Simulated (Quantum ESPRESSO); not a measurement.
## AlN: pressure against volume, fitted and tested on a withheld row

System: AlN, 1 Al and 1 N in the cell, space group F-43m. From the study “AlN (F-43m): phonon deformation potentials, worked out”.

Method: DFT PBE, scalar-relativistic, plane waves, PseudoDojo norm-conserving pseudopotentials (Quantum ESPRESSO 7.5). Settings shared by all rows: cutoff 92 Ry, 12×12×12 k-mesh, fixed occupations, SCF threshold 1.00e-12 Ry. Runs of the series that gave no result are left out: uni0.01-ph (refused).

Each row is one run; the cell is scaled evenly and the fractional positions agree within 0.0002.

Results; the value marked ? is withheld (times on 4 MPI ranks of Arm Neoverse V2, shared host):

| volume (Å³/atom) | pressure (GPa) | time |
| --- | --- | --- |
| 10.011 | 13.50 | 6.3 s |
| 10.331 | ? | 6.7 s |
| 10.65 | 0.02 | 6.4 s |
| 10.97 | -5.36 | 8.2 s |
| 11.29 | -10.01 | 8.2 s |

Fit the rows given and predict the pressure at volume = 10.331 Å³/atom.

**Law.** The bulk modulus is B = −dP/d ln V, and it changes with volume, so the pressure is fitted as a parabola in u = ln(V/10.65). In symbols, P = c0 + c1 u + c2 u², with pressure in GPa.

**Fit.** Least squares on 4 rows gives c0 = 0.034511, c1 = -194.12 and c2 = 379.241.

```
volume (Å³/atom)          u  computed      fit  computed − fit
          10.011  -0.061875     13.50   13.498           0.002
           10.65          0      0.02    0.035          -0.015
           10.97   0.029604     -5.36   -5.380           0.020
           11.29   0.058357    -10.01  -10.002          -0.008
```

At V = 10.65, where u = 0, the slope gives B = −dP/d ln V = 194 GPa. The fit crosses zero pressure at u = 1.8e-4, V = 10.65 Å³/atom.

**Prediction.** At volume = 10.331 Å³/atom, u = -0.030411, so the law predicts 6.289 GPa. The computed value is 6.26 GPa, 0.029 below the prediction (0.5 % of it). The row lies between fitted rows, so this is an interpolation.

[Host names and launcher messages were left out of these logs when they were recorded.]

[Logs are printed without paths, hosts, clocks, repeated set-up lines and the standing remarks that a program may print on its own settings, such as how far it seeks lower states.]

[Hosts, paths, dates, database ids (printed as entryN), source tags and the programs' standing remarks are cut or masked in the printed files.]
